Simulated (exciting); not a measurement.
# CaTiO3 (perovskite at 1598 K): the Ca K edge from the Bethe–Salpeter equation, part 3 of 3

Wanted: the near-edge spectrum and the bound core excitons at the Ca K edge of CaTiO3 (perovskite at 1598 K).

exciting sodium; X-ray absorption, core-level Bethe-Salpeter equation, exchange and statically screened direct term, Tamm-Dancoff, all-electron LAPW+lo LDA.

So far. Step 5 (Independent particles): Maxima (height): 9.8 eV (0.54), 11.7 eV (0.71), 17.5 eV (0.11) and 21.9 eV (0.23). The spectrum differs from the singlet run by 85 % r.m.s. Moving the earlier curve by +3.6 eV leaves 33 %. The highest maximum lies at 11.7 eV (0.71), against 7.8 eV (1.00). Step 6 (Exchange alone): Maxima (height): 9.8 eV (0.54), 11.7 eV (0.71), 17.5 eV (0.11) and 21.9 eV (0.23). The spectrum is that of the independent-particle run within 1 %.

### Step 7. A changed run

In this try the input is made faulty on purpose, to show what that does.

Contents of input.xml:

```
<input>
  <title>CaTiO3</title>
  <structure speciespath="." autormt="false" epslat="1.0e-5">
    <crystal>
      <basevect>-5.1952350609 5.1952350609 7.3536802400</basevect>
      <basevect>5.1952350609 -5.1952350609 7.3536802400</basevect>
      <basevect>5.1952350609 5.1952350609 -7.3536802400</basevect>
    </crystal>
    <species speciesfile="Ti.xml" rmt="2.068">
      <atom coord="0.5000000000 0.5000000000 0.0000000000"/>
      <atom coord="0.0000000000 0.0000000000 0.0000000000"/>
    </species>
    <species speciesfile="Ca.xml" rmt="2.274">
      <atom coord="0.2500000000 0.7500000000 0.5000000000"/>
      <atom coord="0.7500000000 0.2500000000 0.5000000000"/>
    </species>
    <species speciesfile="O.xml" rmt="1.499">
      <atom coord="0.7716000000 0.7284000000 0.5000000000"/>
      <atom coord="0.2716000000 0.7716000000 0.0432000000"/>
      <atom coord="0.2284000000 0.2716000000 0.5000000000"/>
      <atom coord="0.7284000000 0.2284000000 0.9568000000"/>
      <atom coord="0.7500000000 0.7500000000 0.0000000000"/>
      <atom coord="0.2500000000 0.2500000000 0.0000000000"/>
    </species>
  </structure>
  <groundstate do="skip" xctype="LDA_PW" ngridk="3 3 4" rgkmax="6.5" gmaxvr="14" nempty="8" swidth="0.001" maxscl="100" epsengy="1e-5"/>
  <xs xstype="BSE" ngridk="1 1 2" ngridq="1 1 2" vkloff="0 0 0" rgkmax="6.5" nempty="64" gqmax="3" lmaxapwwf="5" lmaxemat="2" broad="0.01654" tevout="true">
    <energywindow intv="144.034 145.651" points="439"/>
    <screening screentype="full" nempty="92"/>
    <BSE xas="true" xasspecies="2" xasatom="1" xasedge="K" bsetype="singlet" nstlxas="1 60"/>
    <qpointset>
      <qpoint>0 0 0</qpoint>
    </qpointset>
    <plan>
      <doonly task="xsgeneigvec"/>
      <doonly task="writepmatxs"/>
      <doonly task="scrgeneigvec"/>
      <doonly task="scrwritepmat"/>
      <doonly task="screen"/>
      <doonly task="scrcoulint"/>
      <doonly task="exccoulint"/>
    </plan>
  </xs>
</input>
```

Contents of input.xml for the last start (plan only):

```
  <plan>
    <doonly task="bse"/>
  </plan>
```

Launch:

```console
$ OMP_NUM_THREADS=1 mpirun -n 2 exciting
$ OMP_NUM_THREADS=2 exciting
```

Numbers of over 12 decimals in the logs are rounded to 6 here.

The log of the run:

```text
| EXCITING SODIUM started for task xsgeneigvec ( 301)                          =
One-shot GS runs for BSE calculations
One-shot GS runs for k+qmt/2 grids
Info(xsgeneigvec): Generating eigenvectors for Q-point      1
Info(xsgeneigvec): Generation of eigenvectors finished
| EXCITING SODIUM started for task writepmatxs ( 320)                          =
Info(writepmatxs): Momentum matrix elements finished
| EXCITING SODIUM started for task scrgeneigvec ( 401)                         =
One-shot GS runs for BSE calculations
One-shot GS runs for k+qmt/2 grids
[...]
Info(setup_bse_block): Setting up RR part of hamiltonian
Info(setup_bse_block): Singlet spin state
Info(bse): Diagonalizing RR Hamiltonian (TDA)
Info(bse): Invoking Lapack routine ZHEEVR
       240 eigen solutions found in the interval:
         i1=       1 i2=     240
Info(bse): Writing excition energies and oscillator strengths to text file.
Info(makespectrum_dist): Making spectrum using formula for coupling with time reversed AR basis.
Info(makespectrum_dist): Using formalism for vanishing momentum transfer.
Info(writederived): Writing quantities derived from the macroscopic dielectric function.
Info(bselauncher): Spectrum finished for iqmt=  1
Info(bselauncher): All done for BSE type singlet
```

Wall time 3.6 min (2 MPI ranks of Intel Xeon Platinum 8488C (Sapphire Rapids), shared host).

The input has a fault: a coarse mesh through the zone centre samples only symmetric points. In all it changes the k mesh from 2×2×3 to 1×1×2 and mesh offset from shifted to 0 0 0. Against the singlet run the r.m.s. difference is 41 %. The highest maximum lies at 7.8 eV (0.96), against 7.8 eV (1.00). The first bright state moves from 5.46 to 4.46 eV. The lowest bare transition of this run lies at 0.00 eV, against 0.19. A coarse mesh samples few band energies, and it inflates the long-range part of the attraction. Symmetric points repeat the same band energies.

| E (eV) | first run | this run |
| --- | --- | --- |
| 0.0 | 0.02 | 0.01 |
| 1.0 | 0.04 | 0.01 |
| 2.0 | 0.04 | 0.04 |
| 3.0 | 0.07 | 0.04 |
| 4.0 | 0.19 | 0.06 |
| 5.0 | 0.18 | 0.11 |
| 6.0 | 0.44 | 0.45 |
| 7.0 | 0.54 | 0.35 |
| 8.0 | 0.93 | 0.85 |
| 9.0 | 0.47 | 0.29 |
| 10.0 | 0.36 | 0.68 |
| 11.0 | 0.27 | 0.34 |
| 12.0 | 0.17 | 0.42 |
| 13.0 | 0.10 | 0.23 |
| 14.0 | 0.08 | 0.07 |
| 15.0 | 0.08 | 0.04 |
| 16.0 | 0.08 | 0.03 |
| 17.0 | 0.08 | 0.04 |
| 18.0 | 0.06 | 0.06 |
| 19.0 | 0.08 | 0.12 |
| 20.0 | 0.14 | 0.25 |
| 21.0 | 0.19 | 0.38 |
| 22.0 | 0.17 | 0.17 |
| 23.0 | 0.17 | 0.05 |

### Step 8. The levels of theory side by side

| level | curve passes 0.15 (eV) | highest maximum (eV) | its height |
| --- | --- | --- | --- |
| IP | 8.1 | 11.7 | 0.71 |
| RPA | 8.1 | 11.7 | 0.71 |
| singlet | 3.7 | 7.8 | 1.00 |

| E (eV) | IP | RPA | singlet |
| --- | --- | --- | --- |
| 0.0 | 0.01 | 0.01 | 0.02 |
| 1.0 | 0.01 | 0.01 | 0.04 |
| 2.0 | 0.02 | 0.02 | 0.04 |
| 3.0 | 0.02 | 0.02 | 0.07 |
| 4.0 | 0.04 | 0.04 | 0.19 |
| 5.0 | 0.06 | 0.06 | 0.18 |
| 6.0 | 0.06 | 0.06 | 0.44 |
| 7.0 | 0.11 | 0.11 | 0.54 |
| 8.0 | 0.15 | 0.15 | 0.93 |
| 9.0 | 0.36 | 0.36 | 0.47 |
| 10.0 | 0.53 | 0.53 | 0.36 |
| 11.0 | 0.55 | 0.55 | 0.27 |
| 12.0 | 0.65 | 0.65 | 0.17 |
| 13.0 | 0.41 | 0.41 | 0.10 |
| 14.0 | 0.16 | 0.16 | 0.08 |
| 15.0 | 0.13 | 0.13 | 0.08 |
| 16.0 | 0.12 | 0.12 | 0.08 |
| 17.0 | 0.10 | 0.10 | 0.08 |
| 18.0 | 0.09 | 0.09 | 0.06 |
| 19.0 | 0.07 | 0.07 | 0.08 |
| 20.0 | 0.10 | 0.10 | 0.14 |
| 21.0 | 0.17 | 0.17 | 0.19 |
| 22.0 | 0.23 | 0.23 | 0.17 |
| 23.0 | 0.23 | 0.23 | 0.17 |

### Step 9. Results

* absorber and edge: Ca K, atom 3
* surroundings: 4 O at 2.63 Å, 4 O at 2.75 Å and 4 O at 2.87 Å (distorted cuboctahedral, site symmetry -42m)
* first bright state: 5.46 eV from the Kohn–Sham onset, on this mesh
* highest maximum: 7.8 eV
* cost of the BSE run: 21 min on 2 MPI ranks of Intel Xeon Platinum 8488C (Sapphire Rapids), shared host; the last task ran on as many threads

In words: Is a core exciton bound? No bright one: the first bright state (over 5 % of the brightest) lies at 5.46 eV from the Kohn–Sham onset and at 5.28 eV from the lowest bare transition of its own mesh; weaker or dark states reach down to -3.80 eV. Exchange alone changes the independent-particle spectrum by 0.1 % r.m.s. Binding energies aren't converged on 12 k points, and fine structure above the first lines is partly noise of the mesh. Exchange and the short-range direct term aren't converged in the kernel cutoff. The zero comes from the unshifted 3×3×4 ground-state mesh; it is exact only where the band minimum lies on that mesh. The Kohn–Sham onset, 3931 eV, is no photon energy (tabulated edge of the element: 4038.5 eV): the scale needs a rigid shift. Bands and screening come from semilocal DFT, whose small gap overscreens. Quadrupole transitions, which feed the pre-edge, are left out. Vibrations and energy-dependent lifetimes are left out. The structure is a published determination, not relaxed.

[Banner, clock and machine lines of the logs are left out without a mark of their own.]

[Logs are printed without paths, hosts, clocks, repeated set-up lines and the standing remarks that a program may print on its own settings, such as how far it seeks lower states.]

[Hosts, paths, dates, database ids (printed as entryN), source tags and the programs' standing remarks are cut or masked in the printed files.]
